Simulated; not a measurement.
# F_O in ZrO2 (P2_1/c), charge 0, part 2 of 2

One charge state (0) of a substitutional impurity in ZrO2 (P2_1/c), run in a cell of 96 host atoms with 1 O taken out and 1 F put in.

Plane-wave PAW DFT, r2SCAN; relaxation and single points of a defect supercell.

So far: The structure; Geometry, r2SCAN.

### Step 2. Geometry, r2SCAN (continued)

Level of this step: plane-wave PAW DFT, r2SCAN; relaxation of all atoms of a defect supercell; PAW set soft_1.

The steps of the relaxation:

| step | energy less that of the first step (eV) | largest force component (eV/Å) |
| --- | --- | --- |
| 1 | 0.0000 | 2.0541 |
| 2 | -1.4449 | 1.1745 |
| 3 | -2.2643 | 0.2257 |
| 4 | -2.2904 | 0.0930 |
| 5 | -2.2936 | 0.0452 |
| 6 | -2.2946 | 0.0108 |

The atoms that moved most (Å, from the sites as typed, ahead of the random displacement, the mean shift of all atoms taken out):

| atom | dx | dy | dz | length |
| --- | --- | --- | --- | --- |
| Zr88 | 0.127 | 0.068 | 0.016 | 0.145 |
| Zr14 | -0.079 | -0.099 | 0.051 | 0.137 |
| O10 | 0.111 | -0.012 | 0.023 | 0.114 |
| Zr1 | -0.025 | 0.047 | -0.070 | 0.088 |
| F24 | 0.039 | 0.000 | 0.048 | 0.062 |
| O43 | 0.047 | -0.032 | -0.010 | 0.058 |
| O91 | 0.051 | 0.006 | -0.007 | 0.052 |
| O66 | -0.008 | 0.036 | -0.034 | 0.050 |

The largest force component ends at 0.0108 eV/Å, within the tolerance of 0.02 eV/Å. The energy fell by 2.29 eV, counted from the randomly displaced start.

Neighbours of F24 at the end:

| atom | distance (Å) |
| --- | --- |
| Zr88 | 2.172 |
| Zr14 | 2.198 |
| Zr1 | 2.304 |
| O10 | 2.497 |
| O77 | 2.561 |
| O23 | 2.728 |
| O66 | 2.778 |
| O90 | 2.794 |
| O11 | 2.803 |

### Step 3. Levels and charges at this geometry

The relaxed structure is kept and the sampling changed to a 2×2×2 shifted mesh. This run also reports how far each state near the gap is spread, and the spin density at the nuclei.

The sampling is now a 2×2×2 shifted mesh.

q0_M1.point/input.yaml reads:

```yaml
crystal:
  checkpoint: "../q0_M1.relax.run"
  host: checkpoint
basis:
  ecutwfc: 500
  xc_grid: 2
hamiltonian:
  xc: r2scan
  pseudopotentials: { kind: paw, paw: { folder: soft_1 } }
kpoints:
  mp_grid: { grid: [2, 2, 2], shift: [0.5, 0.5, 0.5] }
magnetization:
  spin_polarized: true
  initial_magnetization: 1
  spin_locking: { lock_magnetization: hard }
scf:
  occupations: { method: fermi_dirac, width: 0.01 }
  max_iter: 80
output:
  forces: true
  eigenvalues: true
  charged_corrections:
    epsilon: [[5.41, 0.0, 0.17], [0.0, 5.46, 0.0], [0.17, 0.0, 5.06]]
    static_epsilon: [[24.57, 0.0, 1.56], [0.0, 22.75, 0.0], [1.56, 0.0, 17.9]]
    defect_position: [0.465398, 0.416844, 0.577988]
  eigenstates: { localisation: true }
  populations: true
  efg: {}
checkpoint:
  read: "../q0_M1.relax.run"
  write: "../q0_M1.point.run"
  compress: false
  write_wavefunctions: false
  write_every: 100000
```

The run is started by

```
> dft run input.yaml --threads 4 --pin off --max-ram 15073MiB --backend cpu --events-out ev --progress --plain --runs-dir out
```

Numbers of over 12 decimals in the logs are rounded to 6 here.

The program printed:

```text
[...]
crystal.checkpoint: the structure is that of <dir>, a `relax` run, at its step 6: its result, under r2scan at a charge of 0 e; 96 atoms read, 0 with a starting moment; crystal.structure_sha256 for this input is
Zr: output.efg is read without spin–orbit coupling, which moves field gradients at and beside such atoms by some per cent and up to a factor of two; PAW files take it under magnetization.noncollinear and magnetization.spin_orbit
[...]
Crystal: 96 atoms, lattice volume = 1132.759 Å³
Basis set: ecut = 500 eV, 28759 PW (Γ), exchange–correlation on 160×160×160 points (8 copies of the dense FFT grid, shifted against one another)
Bands: 481, of which v1, the nominal top of the filled ones, is band 385 counted from 1 (384 counted from 0)
Symmetry: 1 space group operations
[...]
k-points: 4 of 8 (time reversal used)
[...]
Stability of the state it starts from, as read at its close in the collinear treatment: not read, because the mixer in use, unlike msr1, does not test its closes by its own steps (another_mixer); its run was given moments
Starting moments: Σ|m| = 1 μB on 96 of 96 sites; this step starts from the density that it was given
[...]
SCF iter  11: F=-171064.095982 eV  HF=-171064.095982 eV  |F-HF|=6.11e-10  |Δ(HF+E_count)|=   6.61e-9  Δρ=4.39e-7 (↑4.39e-7 ↓3.92e-7)  dr2=6.13e-9  dr2_τ=1.16e-10  dr2_m=1.06e-10  M=1.000 μB ∫|m|=1.104 μB  ethr=2.59e-12  ⟨swp⟩=3.0  Hψ=6964  notcnv=0
SCF 1 converged in 11 iterations: F = -171064.095982 eV  dr2 = 6.13e-9
[...]
this state was not tested for a lower state beside it, because the mixer in use, unlike msr1, does not test its closes by its own steps (another_mixer; see scf.mixing.algorithm and scf.lower_state_search)
SCF converged after 11 iterations
Magnetization: 1.0000 μB (385.0000 up, 384.0000 down)
Absolute magnetization: 1.1107 μB (∫|ρ↑−ρ↓|, with the PAW one-centre terms)
[...]
Per-site moments (μB) at R_I (Å): [(0.013888, 0.847863), (0.00582321, 0.846632), (0.010021, 0.846468), [... 93 left out ...]
Free energy (F): -171064.095982 eV
[...]
Internal energy: -171064.095874 eV  (E = F + TS)
E sigma→0 (E₀):  -171064.095928 eV
Entropy (-TS):   -0.000107 eV (-0.001 meV/atom)
Fermi energy:    14.268465 (↑ 14.311272, ↓ 12.108968) eV
[...]
--- Forces (eV/Å), atoms counted from 1 ---
  atom   1  Zr    -0.02738388     0.00627127    -0.00661412
  atom   2  Zr    -0.01910353    -0.00507289     0.01446553
  [... 7 atoms left out ...]
  atom  10  O     -0.02208858    -0.03024194     0.00772316
  atom  11  O     -0.01090474    -0.00578890     0.00626708
  [... 2 atoms left out ...]
  atom  14  Zr    -0.01572306     0.00392817    -0.00290612
  [... 8 atoms left out ...]
  atom  23  O     -0.01152874    -0.00367712    -0.00666481
  atom  24  F      0.02240902     0.00296823     0.00860482
  [... 41 atoms left out ...]
  atom  66  O      0.00992026     0.00136226     0.00621941
  [... 10 atoms left out ...]
  atom  77  O     -0.00507643     0.01801544     0.00859089
  [... 10 atoms left out ...]
  atom  88  Zr     0.01901454    -0.05807866    -0.01544041
  [... 1 atom left out ...]
  atom  90  O      0.01402402    -0.00657476    -0.00108188
  [... 6 atoms left out ...]
  max |Σ_I F_I| component: 1.04e-3 eV/Å
--- PAW observables at the nuclei: V_zz in 10²¹ V/m², potentials from the cell's mean, atoms counted from 1 ---
  atom   1  Zr V_zz =    +9.266190   η = 0.7735   by run symmetry: allowed
            electrostatic potential = -5924.474373 V   contact ρ = 508397.692212 e/Å³   contact ρ_s (e/Å³): all electrons -0.035908, valence -0.005410
  [... 16 lines on atoms farther from the defect left out ...]
  atom  10  O  V_zz =    +0.690578   η = 0.2313   by run symmetry: allowed
[...]
atom  11  O  V_zz =    -1.346313   η = 0.8349   by run symmetry: allowed
[...]
atom  14  Zr V_zz =    +8.960438   η = 0.3299   by run symmetry: allowed
[...]
atom  23  O  V_zz =    +0.862864   η = 0.6389   by run symmetry: allowed
[...]
atom  24  F  V_zz =    +4.572488   η = 0.9644   by run symmetry: allowed
[...]
atom  66  O  V_zz =    +1.015615   η = 0.8860   by run symmetry: allowed
[...]
atom  77  O  V_zz =    -1.591179   η = 0.3967   by run symmetry: allowed
[...]
atom  88  Zr V_zz =    +5.905566   η = 0.7527   by run symmetry: allowed
[...]
atom  90  O  V_zz =    +1.217128   η = 0.1325   by run symmetry: allowed
[...]
--- Band table (eV; the first three rows and the last of 8) ---
[...]
[... further k-points left out ...]
--- Löwdin populations: 96 sites ---
  site symbol       q [e]    m [muB]
     0     Zr     10.4435     0.0335
     1     Zr     10.4517     0.0145
  [... 7 atoms left out ...]
     9      O      6.7599     0.0003
    10      O      6.7138    -0.0008
  [... 2 atoms left out ...]
    13     Zr     10.4428     0.0629
  [... 8 atoms left out ...]
    22      O      6.7073    -0.0023
    23      F      7.4702    -0.0004
  [... 41 atoms left out ...]
    65      O      6.7079    -0.0029
  [... 10 atoms left out ...]
    76      O      6.7157    -0.0022
  [... 10 atoms left out ...]
    87     Zr     10.4630     0.0696
  [... 1 atom left out ...]
    89      O      6.7041    -0.0034
  [... 6 atoms left out ...]
  spilling = 0.004129 (of n_electrons = 769.000000)
```

It took 13 min on 4 threads of Arm Neoverse V2, shared host; peak memory 12 GiB.

The column dr2 measures how far the density is from self-consistency, as an energy; F and HF (Harris–Foulkes) agree once it is small.

Under r2SCAN at a 2×2×2 shifted mesh the largest force component on this structure is 0.06 eV/Å.

States next to the filling edge at the first k-point, on the run's own zero (eigenstates.tsv). The participation number counts the atoms that a state is spread over, of 96; bands count from 0.

| spin | band | energy (eV) | occupation | participation | largest share on | share |
| --- | --- | --- | --- | --- | --- | --- |
| down | 378 | 9.568 | 1.00 | 42.1 | O89 | 0.05 |
| down | 379 | 9.600 | 1.00 | 45.1 | O11 | 0.04 |
| down | 380 | 9.677 | 1.00 | 63.6 | O65 | 0.02 |
| down | 381 | 9.712 | 1.00 | 39.5 | O71 | 0.04 |
| down | 382 | 9.861 | 1.00 | 19.5 | O54 | 0.08 |
| down | 383 | 9.913 | 1.00 | 21.3 | O17 | 0.06 |
| down | 384 | 14.306 | 0.00 | 60.8 | Zr88 | 0.03 |
| down | 385 | 14.431 | 0.00 | 62.2 | Zr49 | 0.03 |
| down | 386 | 14.524 | 0.00 | 64.5 | Zr64 | 0.03 |
| down | 387 | 14.634 | 0.00 | 51.2 | Zr3 | 0.04 |
| down | 388 | 14.655 | 0.00 | 44.9 | Zr88 | 0.06 |
| up | 379 | 9.599 | 1.00 | 44.9 | O11 | 0.04 |
| up | 380 | 9.676 | 1.00 | 63.6 | O65 | 0.02 |
| up | 381 | 9.713 | 1.00 | 39.5 | O71 | 0.04 |
| up | 382 | 9.862 | 1.00 | 19.5 | O54 | 0.08 |
| up | 383 | 9.914 | 1.00 | 21.3 | O17 | 0.06 |
| up | 384 | 14.230 | 1.00 | 51.7 | Zr88 | 0.05 |
| up | 385 | 14.381 | 0.00 | 58.9 | Zr49 | 0.03 |
| up | 386 | 14.475 | 0.00 | 62.4 | Zr14 | 0.03 |
| up | 387 | 14.588 | 0.00 | 53.1 | Zr3 | 0.04 |
| up | 388 | 14.608 | 0.00 | 41.0 | Zr88 | 0.07 |
| up | 389 | 14.640 | 0.00 | 44.9 | Zr88 | 0.07 |

Under r2SCAN at the first k-point of a 2×2×2 shifted mesh, the highest filled state is spin up, spread over 52 of 96 atoms, and the lowest empty one, 0.08 eV above it, is spin down, spread over 61 of 96 atoms.

Löwdin populations of the atoms near the centre, and their excess over far atoms of the same element, which can also hold differences between inequivalent host sites (the log counts sites from 0):

| atom | distance from the centre (Å) | electrons | excess |
| --- | --- | --- | --- |
| F24 | 0.06 | 7.470 | - |
| Zr14 | 2.19 | 10.443 | -0.014 |
| Zr88 | 2.21 | 10.463 | 0.006 |
| Zr1 | 2.25 | 10.444 | -0.013 |
| O10 | 2.44 | 6.760 | 0.037 |
| O77 | 2.54 | 6.716 | -0.007 |
| O11 | 2.76 | 6.714 | -0.009 |
| O23 | 2.77 | 6.707 | -0.016 |

The atoms' spheres hold 0.42 of the 1 μB, none over 0.03 μB.

Contact couplings A = (2/3) μ0 ge μB gN μN ρs / (2S h), for each element's most abundant magnetic isotope:

| atom | isotope | distance from the centre (Å) | contact spin density (e/Å³) | A (MHz) |
| --- | --- | --- | --- | --- |
| Zr88 | 91Zr | 2.21 | -0.193 | 11.9 |
| Zr14 | 91Zr | 2.19 | -0.165 | 10.2 |
| Zr40 | 91Zr | 3.59 | -0.146 | 9.0 |
| Zr62 | 91Zr | 4.32 | -0.113 | 7.0 |
| Zr38 | 91Zr | 3.93 | -0.112 | 6.9 |
| Zr86 | 91Zr | 5.51 | -0.106 | 6.6 |
| Zr16 | 91Zr | 5.40 | -0.105 | 6.5 |
| Zr61 | 91Zr | 4.90 | -0.0873 | 5.4 |
| Zr37 | 91Zr | 5.90 | -0.0794 | 4.9 |
| Zr13 | 91Zr | 3.77 | -0.0686 | 4.2 |

From the caveats of place-levels on the r2SCAN run of this state at a 2×2×2 shifted mesh, each cut to its opening words:

- charge 0 (1 μB): flagged: stability check not made

### Step 4. Results

```json
{
  "charge": "0",
  "total moment": "1.00 μB, locked in the input",
  "energy gained in the first finished relaxation of this state as set up": "2.29 eV, from the randomly displaced start",
  "largest displacement from the ideal sites": "0.14 Å",
  "neighbours of F24": "Zr 2.17, Zr 2.20, Zr 2.30, O 2.50, O 2.56, O 2.73, O 2.78 Å",
  "move of F24 off its site": "0.06 Å",
  "highest filled state at the first k-point": "spin up, spread over 52 of 96 atoms",
  "lowest empty state at the first k-point": "0.08 eV above it, spin down, spread over 61 of 96 atoms"
}
```

At charge 0 the cell relaxes by 2.29 eV from its start (a figure that depends in part on that start) in its first finished relaxation; after the last one (r2SCAN) atoms stand up to 0.14 Å from the ideal sites; at the first k-point the highest filled state is spread over 52 of 96 atoms and the lowest empty one lies 0.08 eV above it. place-levels (r2SCAN) holds charge 0 at 1 μB, and puts (+1/0) at 4.16 eV and (0/−1) at 4.20 eV (with band filling) above the valence top, with a gap of 4.16 eV. The energy fell by 2.295 eV from the randomly displaced start; against the sites as typed, Zr88 ends farthest off, by 0.14 Å, once the mean shift is taken out. Under r2SCAN the spin or a carrier reads as spread out; as far as it is, those hyperfine couplings shrink as the cell grows and aren't those of a centre alone. Keep in mind: r2SCAN makes the gap too small and tends to spread out bound carriers.

[Logs are printed without paths, hosts, clocks, repeated set-up lines and the standing remarks that a program may print on its own settings, such as how far it seeks lower states.]

[Hosts, paths, dates, database ids (printed as entryN), source tags and the programs' standing remarks are cut or masked in the printed files.]

[A defect's name tells the site on which it was built; relaxed atoms can leave that site.]

[For some hosts the program warned that the k-mesh of the response run may be too coarse for force constants and the static dielectric constant; such warnings are not shown here.]
